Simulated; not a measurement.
## A Hubbard U under G0W0: BaZnPF (P4/nmm)

Aim: G0W0 for BaZnPF (P4/nmm) as the U on Zn d of the start is raised.

Program: an electronic-structure code. Level of theory: G0W0 on a series of starts, plane waves, PAW. Results are calculated unless marked as measured.

**1. Starting point**

The structure is tetragonal, space group P4/nmm (No. 129). The conventional cell has a = 4.156 Å, b = 4.156 Å, c = 9.457 Å, α = 90.00°, β = 90.00°, γ = 90.00°. Nearest to Ba lie 4 F at 2.62 Å and 4 P at 3.41 Å. Zn has 4 P at 2.51 Å nearest. Nearest to P lie 4 Zn at 2.51 Å and 4 Ba at 3.41 Å. F has 4 Ba at 2.62 Å nearest. Farther neighbours and most contacts between anions are not listed.

As a file:

```cif
data_structure
_symmetry_space_group_name_H-M 'P4/nmm:1'
_symmetry_Int_Tables_number 129
_cell_length_a 4.1563
_cell_length_b 4.1563
_cell_length_c 9.4574
_cell_angle_alpha 90.000
_cell_angle_beta 90.000
_cell_angle_gamma 90.000
_cell_volume 163.38
loop_
_atom_site_label
_atom_site_type_symbol
_atom_site_symmetry_multiplicity
_atom_site_Wyckoff_symbol
_atom_site_fract_x
_atom_site_fract_y
_atom_site_fract_z
_atom_site_occupancy
Ba1 Ba 2 c 0.50000 0.00000 0.33177 1
Zn1 Zn 2 a 0.50000 0.50000 0.00000 1
P1 P 2 c 0.00000 0.50000 0.14910 1
F1 F 2 b 0.50000 0.50000 0.50000 1
```

The cell and positions come from the Crystallography Open Database and are kept as given unless a step says otherwise. Spin-orbit coupling is left out unless a step names it.

**2. Start PBE**

G0W0 replaces the xc potential by the self-energy, built once from these orbitals. Only a window of levels is corrected, while the sums run over the empty bands that the input names. This step takes PAW set soft_1 files.

This step: G0W0 on PBE, plane waves, PAW; PAW set soft_1.

File input.yaml:

```yaml
crystal:
  lattice:
    - [4.15634, 0.0, 0.0]
    - [0.0, 4.15634, 0.0]
    - [0.0, 0.0, 9.45743]
  atoms:
    - { symbol: Ba, position: [0.5, 0.0, 0.33177] }
    - { symbol: Ba, position: [0.0, 0.5, 0.66823] }
    - { symbol: Zn, position: [0.5, 0.5, 0.0] }
    - { symbol: Zn, position: [0.0, 0.0, 0.0] }
    - { symbol: P, position: [0.0, 0.5, 0.1491] }
    - { symbol: P, position: [0.5, 0.0, 0.8509] }
    - { symbol: F, position: [0.5, 0.5, 0.5] }
    - { symbol: F, position: [0.0, 0.0, 0.5] }
kpoints:
  mp_grid: { grid: [4, 4, 2] }
hamiltonian:
  xc: pbe
  pseudopotentials: { kind: paw, paw: { folder: soft_1 } }
scf:
  occupations: { method: fixed }
gw:
  n_empty_bands: 681
  ecut_chi: 150.0
  qp_bands: [v2, c2]
  qp_kpoints: band_edges
  screening: { model: contour_deformation }
```

Launch:

```sh
$ dft run input.yaml --threads 2 --pin off --max-ram 92160MiB --backend cuda --events-out ev --progress --plain --runs-dir out --devices 1 --max-vram 13GiB
```

Numbers of over 12 decimals in the logs are rounded to 6 here.

Log:

```text
GPUs: using 1 of 1 available (devices: 1).
Engine: dft, x86_64-unknown-linux-gnu
Pseudopotentials: kind: paw
Pseudopotential: Ba, paw, valence charge 10, recommended cutoff 420 eV (normal), soft_1/Ba.paw
Pseudopotential: Zn, paw, valence charge 12, recommended cutoff 420 eV (normal), soft_1/Zn.paw
Pseudopotential: P, paw, valence charge 5, recommended cutoff 420 eV (normal), soft_1/P.paw
Pseudopotential: F, paw, valence charge 7, recommended cutoff 420 eV (normal), soft_1/F.paw
Functional definition: PBE
  parameter kappa = 0.804
  parameter beta = 0.066725
  exchange = pbe_x(kappa = kappa, mu = beta*pi^2/3)
  correlation = pbe_c(beta = beta)
device memory: the entry about to start is reckoned to put 1.4 GiB on a device that reports 47.2 GiB free (of which the cap on the GPU budget leaves the run 13.0 GiB)
GPU FFT provider: cuFFT
GPU libraries: cuBLAS 13.8.2, cuFFT 12.4.0, cuSOLVER 12.3.4
Crystal: 8 atoms, lattice volume = 163.379 Å³
Basis set: ecut = 420 eV, 3159 PW (Γ)
Bands: 42, of which v1, the nominal top of the filled ones, is band 34 counted from 1 (33 counted from 0)
Symmetry: 16 space group operations
Space group: P4/nmm (ITA 129), of the structure as read, at distance tolerance 5.5e-5 Å
k-points: 12 of 32
Non-local potential: Ba, projectors of the file, l = 0: 3, l = 1: 2, l = 2: 2, l = 3: 2
Non-local potential: Zn, projectors of the file, l = 0: 2, l = 1: 2, l = 2: 3, l = 3: 1
Non-local potential: P, projectors of the file, l = 0: 2, l = 1: 2, l = 2: 1
Non-local potential: F, projectors of the file, l = 0: 2, l = 1: 2, l = 2: 1
PAW form: soft (Blöchl's): semilocal exchange-correlation on the pseudo side does not see the compensation charge
PAW one-centre angular grid: Ba, 194 points (default); XC on 64 Gauss nodes
PAW one-centre angular grid: Zn, 590 points (default); XC on 64 Gauss nodes
PAW one-centre angular grid: P, 110 points (default); XC on 64 Gauss nodes
PAW one-centre angular grid: F, 110 points (default); XC on 64 Gauss nodes
Initial density: superposition of atomic densities (chi_scale 0.1, normalization cell, long waves 94 % of neutral atoms (reshape's long-wave potential 1.94 eV rms, cloud 3.22 Å wide))
Initial wavefunctions: pseudopotential atomic-orbital guess
GPU buffer pool allocated for 57600 grid points (all kernels)
GPU transforms: local potential and band sums: pruned to the plane-wave sphere, on 27×27×64
Functional: x = pbe(κ = 0.804, μ = 0.219515), c = pbe(β = 0.066725)
SCF iter   1: F=—  HF=-21730.007393 eV  |F-HF|=—  |Δ(HF+E_count)|=         —  Δρ=4.95e-1  dr2=1.13e3  ethr=3.10e-3  ⟨swp⟩=5.9  Hψ=2268  notcnv=0  defer=62
preconditioner: auto → Resta (q_TF=auto, 2.357 Å⁻¹)  ε∞=5.1  [insulator: Δε(μ)=0.047 eV  Ē_g=11.546 eV  n_scr=38 (ndim 8)  ℏωp=23.2 eV  f_vac=0.000  ε∞_Penn≈5.1]
SCF iter   2: F=—  HF=-21748.906903 eV  |F-HF|=—  |Δ(HF+E_count)|=    1.89e1  Δρ=4.05e-1  dr2=5.51e2  ethr=3.10e-3  ⟨swp⟩=8.7  Hψ=3853  notcnv=0  defer=59
SCF iter   3: F=—  HF=-21687.203526 eV  |F-HF|=—  |Δ(HF+E_count)|=    6.17e1  Δρ=1.74e-1  dr2=3.79e1  ethr=3.10e-3  ⟨swp⟩=6.3  Hψ=2124  notcnv=0  defer=61
SCF iter   4: F=—  HF=-21679.424907 eV  |F-HF|=—  |Δ(HF+E_count)|=    7.78e0  Δρ=9.70e-2  dr2=1.57e1  ethr=3.10e-3  ⟨swp⟩=3.5  Hψ=1126  notcnv=0  defer=65
SCF iter   5: F=—  HF=-21675.524377 eV  |F-HF|=—  |Δ(HF+E_count)|=    3.90e0  Δρ=1.84e-2  dr2=1.43e0  ethr=3.10e-3  ⟨swp⟩=4.0  Hψ=1270  notcnv=0  defer=61
SCF iter   6: F=—  HF=-21675.466736 eV  |F-HF|=—  |Δ(HF+E_count)|=   5.76e-2  Δρ=1.87e-2  dr2=1.31e0  ethr=2.10e-3  ⟨swp⟩=2.7  Hψ=855  notcnv=0  defer=65
SCF iter   7: F=—  HF=-21675.229168 eV  |F-HF|=—  |Δ(HF+E_count)|=   2.38e-1  Δρ=7.75e-3  dr2=2.61e-1  ethr=1.92e-3  ⟨swp⟩=3.0  Hψ=702  notcnv=0  defer=70
SCF iter   8: F=—  HF=-21675.181220 eV  |F-HF|=—  |Δ(HF+E_count)|=   4.79e-2  Δρ=3.53e-3  dr2=6.60e-2  ethr=3.84e-4  ⟨swp⟩=2.8  Hψ=743  notcnv=0  defer=72
[...]
device memory: the entry about to start is reckoned to put 4.3 GiB on a device that reports 50.4 GiB free (of which the cap on the GPU budget leaves the run 13.0 GiB)
NSCF: frozen V_eff on 12 k-points
G₀W₀ screening: q 1/12
[... further progress lines ...]
SCF converged after 14 iterations
Free energy (F): -21675.163090 eV
Harris-Foulkes:  -21675.163090 eV  (|F-HF|=8.66e-8)
Internal energy: -21675.163090 eV  (E = F + TS)
E sigma→0 (E₀):  -21675.163090 eV
Fermi energy:    8.492344 eV
--- Per-component energies (eV) ---
  E_band       = -39.176458
  E_kinetic    = 1147.524045
  E_local      = -6444.984110  (includes V_loc(G=0)·N_el)
  E_nonlocal   = 2063.862890
  E_hartree    = 2479.308278
  E_xc         = -855.529437
  E_vxc        = -681.095643  (∫ρ·V_xc dr)
  E_paw        = -15711.288806  (= ΣΔE_a)
  E_vpaw       = -1083.114505  (= ΣTr[D̂ρ^β])
  E_aug_tail   = 0.000847  (compensation charges beyond the density's cutoff)
  E_ewald      = -4354.056797
  E_smearing   = -0.000000  (= −TS)
  E_closure    = 0.000000  (closes the sum)
  Σ components = -21675.163090   (vs F -21675.163090, Δ=0.00e0)
--- Band table (eV; the first three rows and the last of 12) ---
  k-point 0: bands = [... 30 lower, 6.3017, 7.9497, 8.4923, 8.4923, 8.9169, 10.1166, 10.7925, 10.9150, ... 4 higher]
  k-point 1: bands = [... 30 lower, 6.3001, 7.6929, 8.4865, 8.4865, 9.0222, 10.2518, 10.3402, 11.4957, ... 4 higher]
  k-point 2: bands = [... 30 lower, 6.7118, 7.2571, 7.9723, 8.2658, 9.9655, 11.0607, 11.2548, 11.9465, ... 4 higher]
  k-point 11: bands = [... 30 lower, 6.0887, 6.0887, 6.1002, 6.1002, 11.1967, 11.1967, 11.7670, 11.7670, ... 4 higher]
--- G₀W₀: contour deformation, 8 samples at zero and on the imaginary axis and 2 off it, 32 q-points, 681 empty bands' worth ---
  eigenvalues of the whole cell's RPA ε∞ on this k-mesh (on a slab, of 1 + 4πα/V) = 4.5064, 10.0704, 10.0704; static W/v taken at q = 0 is 0.116403
  bands read: the sum over 715 bands ends inside a degenerate multiplet in 7 slots, whose members it reads at an even weight; the widest, k=1: bands 715 to 716 (counted from 1) at 1/2 each
  gw.qp_kpoints: band_edges: 8 of 12 stored k-points solved, in 1 pass; an edge of the gap read off the rows below is read off those points alone
    valence top: of the k-points left out ik 7 came nearest to being solved in a further pass, in band 34 (counted from 1, as in the quasiparticle table): it holds the edge there only if its correction is more favourable than any solved in that band by at least 0.808 eV; those differ by 0.057 eV
    conduction bottom: of the k-points left out ik 8 came nearest to being solved in a further pass, in band 36 (counted from 1, as in the quasiparticle table): it holds the edge there only if its correction is more favourable than any solved in that band by at least 2.112 eV; those differ by 0.158 eV
    ik  band        ε_KS         Σx   Σc(E_QP)       V_xc       Z   E_QP_lin       E_QP  E_QP is
     0    33      8.4923   -18.1331     1.4563   -16.0471  0.7533     7.8564     7.8626  root
     0    34      8.4923   -18.1331     1.4563   -16.0471  0.7533     7.8564     7.8626  root
     0    35      8.9169    -9.2376    -3.6047   -13.1019  0.7816     9.1773     9.1765  root
     0    36     10.1166    -8.7832    -3.6149   -12.5042  0.7847    10.2229    10.2227  root
     1    33      8.4865   -18.0946     1.4512   -16.0131  0.7534     7.8500     7.8562  root
     1    34      8.4865   -18.0946     1.4512   -16.0131  0.7534     7.8500     7.8562  root
     1    35      9.0222    -9.6648    -3.5974   -13.5411  0.7795     9.3020     9.3011  root
     1    36     10.2518    -8.3638    -3.7402   -12.2218  0.7839    10.3698    10.3696  root
     2    33      7.9723   -16.7989     1.5466   -14.5905  0.7505     7.3025     7.3105  root
     2    34      8.2658   -17.8492     1.5024   -15.7119  0.7523     7.6244     7.6309  root
     2    35      9.9655    -8.6408    -3.7743   -12.6309  0.7820    10.1820    10.1812  root
     2    36     11.0607    -8.1255    -4.0891   -12.4753  0.7736    11.3226    11.3215  root
     3    33      7.9942   -16.8671     1.5310   -14.6695  0.7507     7.3195     7.3275  root
     3    34      8.2448   -17.7213     1.4855   -15.5993  0.7524     7.6017     7.6083  root
[...]
10    36     11.0602    -9.1151    -3.6622   -12.9788  0.7815    11.2623    11.2617  root
    11    33      6.1002   -15.6355     2.0829   -12.8748  0.7292     5.4073     5.4226  root
    11    34      6.1002   -15.6355     2.0829   -12.8748  0.7292     5.4073     5.4226  root
    11    35     11.1967    -8.4219    -3.8399   -12.4214  0.7811    11.3567    11.3562  root
    11    36     11.1967    -8.4219    -3.8399   -12.4214  0.7811    11.3567    11.3562  root
```

Run time: 37 s. Hardware: 1 × NVIDIA H100 80GB HBM3 (shared by 6 runs) with 2 threads of AMD EPYC 7R13 (Zen 3), shared host; peak memory 2.7 GiB.

This step gave:

* bands summed: 715
* RPA ε∞ on this mesh (eigenvalues): 4.506, 10.07, 10.07
* plane waves in the screening matrix: 675
* q-points in the mesh: 32
* G0W0 gap on the mesh: 1.314 eV
* k of the valence top: 0, 0, 0
* k of the conduction bottom: 0, 0, 0
* starting gap on the mesh: 0.4246 eV
* Z at the valence top: 0.7533
* Z at the conduction bottom: 0.7816
* least direct G0W0 gap on the computed points: 1.314 eV

The gap on the mesh goes from 0.42 eV to 1.31 eV, a correction of +0.89 eV. Between the two edge states, bare exchange in place of the xc potential would open the gap by 5.95 eV, and correlation takes back 5.06 eV.

**3. Start PBE+U(Zn-d,2)**

A Hubbard term shifts the chosen shell in the start, and with it the screening and the orbitals.

This step: G0W0 on PBE+U, plane waves, PAW; PAW set soft_1.

Edit input.yaml of step 2 so:

```diff
@@ -18,2 +18,5 @@
   xc: pbe
+  hubbard:
+    projectors: ortho-atomic
+    sites: [{ species: Zn, l: d, u_eff: 2.0 }]
   pseudopotentials: { kind: paw, paw: { folder: soft_1 } }
```

Log:

```text
GPUs: using 1 of 1 available (devices: 1).
[...]
GPU FFT provider: cuFFT
GPU libraries: cuBLAS 13.8.2, cuFFT 12.4.0, cuSOLVER 12.3.4
Crystal: 8 atoms, lattice volume = 163.379 Å³
Basis set: ecut = 420 eV, 3159 PW (Γ)
Bands: 42, of which v1, the nominal top of the filled ones, is band 34 counted from 1 (33 counted from 0)
[... 1 set-up line left out ...]
[...]
k-points: 12 of 32
[...]
GPU buffer pool allocated for 57600 grid points (all kernels)
[...]
SCF iter   1: F=—  HF=-21727.212055 eV  |F-HF|=—  |Δ(HF+E_count)|=         —  Δρ=4.88e-1  dr2=1.07e3  ethr=3.10e-3  ⟨swp⟩=5.8  Hψ=2237  notcnv=0  defer=60
[...]
SCF iter  14: F=-21675.120526 eV  HF=-21675.120526 eV  |F-HF|=1.63e-8  |Δ(HF+E_count)|=   4.37e-8  Δρ=5.71e-6  dr2=3.02e-8  ethr=1.47e-10  ⟨swp⟩=15.2  Hψ=2629  notcnv=0
SCF 1 converged in 14 iterations: F = -21675.120526 eV  dr2 = 3.02e-8
[...]
Occupation matrices written to <dir>
[...]
0    33      8.4690   -17.7475     1.3810   -15.7553  0.7543     7.8521     7.8578  root
     0    34      8.4690   -17.7475     1.3810   -15.7553  0.7543     7.8521     7.8578  root
     0    35      8.9230    -9.1115    -3.6231   -13.0034  0.7828     9.1926     9.1918  root
     0    36     10.1149    -8.6005    -3.6437   -12.3563  0.7859    10.2273    10.2271  root
     1    33      8.4632   -17.7095     1.3760   -15.7216  0.7543     7.8457     7.8514  root
     1    34      8.4632   -17.7095     1.3760   -15.7216  0.7543     7.8457     7.8514  root
     1    35      9.0294    -9.5435    -3.6150   -13.4470  0.7807     9.3188     9.3178  root
     1    36     10.2520    -8.2199    -3.7622   -12.1043  0.7850    10.3745    10.3742  root
[...]
11    33      6.0933   -15.4650     2.0427   -12.7495  0.7301     5.4055     5.4204  root
    11    34      6.0933   -15.4650     2.0427   -12.7495  0.7301     5.4055     5.4204  root
    11    35     11.1958    -8.3183    -3.8557   -12.3379  0.7820    11.3602    11.3597  root
    11    36     11.1958    -8.3183    -3.8557   -12.3379  0.7820    11.3602    11.3597  root
[key lines of the parts left out:]
SCF converged after 14 iterations
Free energy (F): -21675.120526 eV
Fermi energy:    8.469032 eV
```

The job ended after 46 s (1 × NVIDIA H100 80GB HBM3 (shared by 6 runs) with 2 threads; peak memory 2.8 GiB; 75 s of CPU time).

This step gave:

```yaml
bands_summed: 715
rpa_eps_infinity_on_this_mesh_eigenvalues: 4.499, 9.952, 9.952
plane_waves_in_the_screening_matrix: 675
q_points_in_the_mesh: 32
g0w0_gap_on_the_mesh: 1.334 eV
k_of_the_valence_top: 0, 0, 0
k_of_the_conduction_bottom: 0, 0, 0
starting_gap_on_the_mesh: 0.4540 eV
z_at_the_valence_top: 0.7543
z_at_the_conduction_bottom: 0.7828
least_direct_g0w0_gap_on_the_computed_points: 1.334 eV
```

Against the run with 4×4×2 mesh, 681 empty bands, screening to 150 eV, PAW set soft_1 files on PBE, the gap moves by +0.02 eV, while the start moved by +0.03 eV.

**4. Start PBE+U(Zn-d,5)**

Edit input.yaml of step 3 so:

```diff
@@ -20,3 +20,3 @@
     projectors: ortho-atomic
-    sites: [{ species: Zn, l: d, u_eff: 2.0 }]
+    sites: [{ species: Zn, l: d, u_eff: 5.0 }]
   pseudopotentials: { kind: paw, paw: { folder: soft_1 } }
```

Log:

```text
GPUs: using 1 of 1 available (devices: 1).
[...]
GPU FFT provider: cuFFT
GPU libraries: cuBLAS 13.8.2, cuFFT 12.4.0, cuSOLVER 12.3.4
Crystal: 8 atoms, lattice volume = 163.379 Å³
Basis set: ecut = 420 eV, 3159 PW (Γ)
Bands: 42, of which v1, the nominal top of the filled ones, is band 34 counted from 1 (33 counted from 0)
[... 1 set-up line left out ...]
[...]
k-points: 12 of 32
[...]
1    36     10.2523    -8.0504    -3.7871   -11.9642  0.7862    10.3792    10.3789  root
[...]
11    33      6.0953   -15.3828     2.1548   -12.5477  0.7251     5.4000     5.4150  root
    11    34      6.0953   -15.3828     2.1548   -12.5477  0.7251     5.4000     5.4150  root
    11    35     11.1945    -8.1929    -3.8742   -12.2355  0.7831    11.3634    11.3630  root
    11    36     11.1945    -8.1929    -3.8742   -12.2355  0.7831    11.3634    11.3630  root
[key lines of the parts left out:]
SCF converged after 14 iterations
Free energy (F): -21675.065786 eV
Fermi energy:    8.442198 eV
```

Run time: 39 s. Hardware: 1 × NVIDIA H100 80GB HBM3 (shared by 6 runs) with 2 threads; peak memory 2.8 GiB; 64 s of CPU time.

Numbers from this step:

```yaml
bands_summed: 715
rpa_eps_infinity_on_this_mesh_eigenvalues: 4.490, 9.813, 9.813
plane_waves_in_the_screening_matrix: 675
g0w0_gap_on_the_mesh: 1.364 eV
k_of_the_valence_top: 0, 0, 0
k_of_the_conduction_bottom: 0, 0, 0
starting_gap_on_the_mesh: 0.4889 eV
least_direct_g0w0_gap_on_the_computed_points: 1.364 eV
```

Against the run with 4×4×2 mesh, 681 empty bands, screening to 150 eV, PAW set soft_1 files on PBE+U(Zn-d,2), the gap moves by +0.03 eV, while the start moved by +0.03 eV.

**5. Start PBE+U(Zn-d,6)**

Edit input.yaml of step 4 so:

```diff
@@ -20,3 +20,3 @@
     projectors: ortho-atomic
-    sites: [{ species: Zn, l: d, u_eff: 5.0 }]
+    sites: [{ species: Zn, l: d, u_eff: 6.0 }]
   pseudopotentials: { kind: paw, paw: { folder: soft_1 } }
```

Log:

```text
GPUs: using 1 of 1 available (devices: 1).
[...]
GPU FFT provider: cuFFT
GPU libraries: cuBLAS 13.8.2, cuFFT 12.4.0, cuSOLVER 12.3.4
Crystal: 8 atoms, lattice volume = 163.379 Å³
Basis set: ecut = 420 eV, 3159 PW (Γ)
Bands: 42, of which v1, the nominal top of the filled ones, is band 34 counted from 1 (33 counted from 0)
[... 1 set-up line left out ...]
[...]
k-points: 12 of 32
[...]
1    36     10.2523    -8.0032    -3.7939   -11.9249  0.7866    10.3803    10.3800  root
[...]
11    33      6.0963   -15.3819     2.1521   -12.5474  0.7255     5.3992     5.4139  root
    11    34      6.0963   -15.3819     2.1521   -12.5474  0.7255     5.3992     5.4139  root
    11    35     11.1941    -8.1573    -3.8793   -12.2062  0.7834    11.3642    11.3637  root
    11    36     11.1941    -8.1573    -3.8793   -12.2062  0.7834    11.3642    11.3637  root
[key lines of the parts left out:]
SCF converged after 14 iterations
Free energy (F): -21675.049539 eV
Fermi energy:    8.434869 eV
```

Run time: 53 s. Hardware: 1 × NVIDIA H100 80GB HBM3 (shared by 6 runs) with 2 threads; peak memory 2.8 GiB; 76 s of CPU time.

This step gave:

```
bands summed                                 : 715
RPA ε∞ on this mesh (eigenvalues)            : 4.488, 9.775, 9.775
plane waves in the screening matrix          : 675
G0W0 gap on the mesh                         : 1.374 eV
k of the valence top                         : 0, 0, 0
k of the conduction bottom                   : 0, 0, 0
starting gap on the mesh                     : 0.4987 eV
least direct G0W0 gap on the computed points : 1.374 eV
```

Against the run with 4×4×2 mesh, 681 empty bands, screening to 150 eV, PAW set soft_1 files on PBE+U(Zn-d,5), the gap moves by +0.010 eV.

**6. The series**

All with 4×4×2 mesh, 681 empty bands, screening to 150 eV, PAW set soft_1 files. Times are wall times on 1 × NVIDIA H100 80GB HBM3 (shared by 6 runs) with 2 threads of AMD EPYC 7R13 (Zen 3), shared host, good to a factor of about two.

```csv
U on Zn d (eV),starting gap (eV),G0W0 gap (eV),shift (eV),mean RPA ε∞,time
0,0.42,1.31,+0.89,8.22,37 s
2,0.45,1.33,+0.88,8.13,46 s
5,0.49,1.36,+0.88,8.04,39 s
6,0.50,1.37,+0.88,8.01,53 s
```

**7. What came out**

| Property | Result |
| --- | --- |
| PBE | start 0.42 eV, G0W0 1.31 eV |
| PBE+U(Zn-d,2) | start 0.45 eV, G0W0 1.33 eV |
| PBE+U(Zn-d,5) | start 0.49 eV, G0W0 1.36 eV |
| PBE+U(Zn-d,6) | start 0.50 eV, G0W0 1.37 eV |
| known limits | not at the basis limit; d shell near the gap, gap tends to lie low; no spin-orbit coupling; coarse k mesh |

In words: From 0 to 6 eV the starting gap changes by +0.07 eV and the G0W0 gap by +0.06 eV, while the mean ε∞ goes from 8.22 to 8.01. The correction stays positive over the whole series, so no start here reproduces itself. Bands and cutoff are finite, so the gap is not at the basis limit. The miss can reach some tenths of an eV and take either sign; the mesh is an error of its own. The 4×4×2 mesh is coarse for this cell (its supercell is 17 Å along the shortest edge). The RPA ε∞ on it, from the PBE start, is 4.51 and 10.07; such meshes misread the long-range screening, most where the gap is narrow. A d shell, filled or nearly so, lies near the gap. One-shot GW converges very slowly in bands there, not always from below, and on a semilocal start the gap tends to come out low; starts rich in exact exchange can overshoot instead. The many-body steps are scalar-relativistic: spin-orbit coupling is not in them.

[Paths, hosts, dates, memory and timing lines, banners, echoed tables and standing remarks are left out of the program output.]

[Logs are printed without paths, hosts, clocks, repeated set-up lines and the standing remarks that a program may print on its own settings, such as how far it seeks lower states.]

[Runs of the session that timed out or met a known fault of the program may be left out.]

[Cells called generated may have been cut or substituted from an entry of the Crystallography Open Database or the Materials Project.]

[Hosts, paths, dates, database ids (printed as entryN), source tags and the programs' standing remarks are cut or masked in the printed files.]
